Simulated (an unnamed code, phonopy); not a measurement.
# C (Diamond): zero-point energy against volume, fitted and tested on a withheld row

System: C (Diamond), 2 C in the cell, space group Fd-3m. From the study “Grüneisen parameters and expansion of C (Diamond, Fd-3m)”.

Method: DFT LDA, scalar-relativistic, plane waves, PAW (unnamed code). Settings shared by all rows: cutoff 420 eV.

The table, with one value held back:

```tsv
volume (Å³/atom)	zero-point energy (meV/atom)
5.3413	189.24
5.4239	186.46
5.5065	183.74
5.5891	181.07
5.6717	?
5.7818	175.09
```

**Question.** Choose a law, fit it, and give the withheld zero-point energy (volume = 5.6717 Å³/atom).

**Law.** The zero-point energy is half the sum of ħω, so with a mean Grüneisen parameter its logarithm is a straight line in u = ln(V/5.5891). In symbols, ln E_zp = c0 + c1 u, with zero-point energy in meV/atom.

**Fit.** Least squares on 5 rows: the means are -0.0112688 for u and 5.20978 for ln E_zp; the sums about the means are Sxx = 0.00369247 and Sxy = -0.00362227. So c1 = Sxy/Sxx = -0.98099 and c0 = 5.20978 − c1 × (-0.0112688) = 5.19873.

```tsv
volume (Å³/atom)	u	ln E_zp	computed	fit	computed − fit
5.3413	-0.045349	5.2430	189.24	189.278	-0.038
5.4239	-0.030003	5.2282	186.46	186.450	0.010
5.5065	-0.014889	5.2135	183.74	183.706	0.034
5.5891	0	5.1989	181.07	181.042	0.028
5.7818	0.033897	5.1653	175.09	175.121	-0.031
```

The slope gives a mean γ = −c1 = 0.981, weighted by frequency.

**Prediction.** At volume = 5.6717 Å³/atom, u = 0.014671, the fit gives ln E_zp = 5.1843, so the law predicts 178.455 meV/atom. The computed value is 178.47 meV/atom, 0.015 above the prediction (under 0.1 % of it). The row lies between fitted rows, so this is an interpolation.

Measured cost of this study's runs, whether or not they are used above (unnamed code, LDA, C, 2 atoms, cutoff 420 eV), all on 8 threads of Arm Neoverse V2, shared host:

| run | k-mesh | q-mesh | runs | wall time |
| --- | --- | --- | --- | --- |
| SCF | 8×8×8 | – | 1 | 0.67 s |
| cell relaxation | 10×10×10 | – | 1 | 0.56 s |
| cell relaxation | 12×12×12 | – | 2 | 0.36 to 0.76 s each |
| DFPT phonons | 12×12×12 | 6×6×6 | 6 | 26 to 29 s each |
| SCF | 12×12×12 | – | 5 | 0.23 to 0.75 s each |

[Logs are printed without paths, hosts, clocks, repeated set-up lines and the standing remarks that a program may print on its own settings, such as how far it seeks lower states.]

[Hosts, paths, dates, database ids (printed as entryN), source tags and the programs' standing remarks are cut or masked in the printed files.]

[A step with changed settings may run another functional than the one named; its input shows which.]
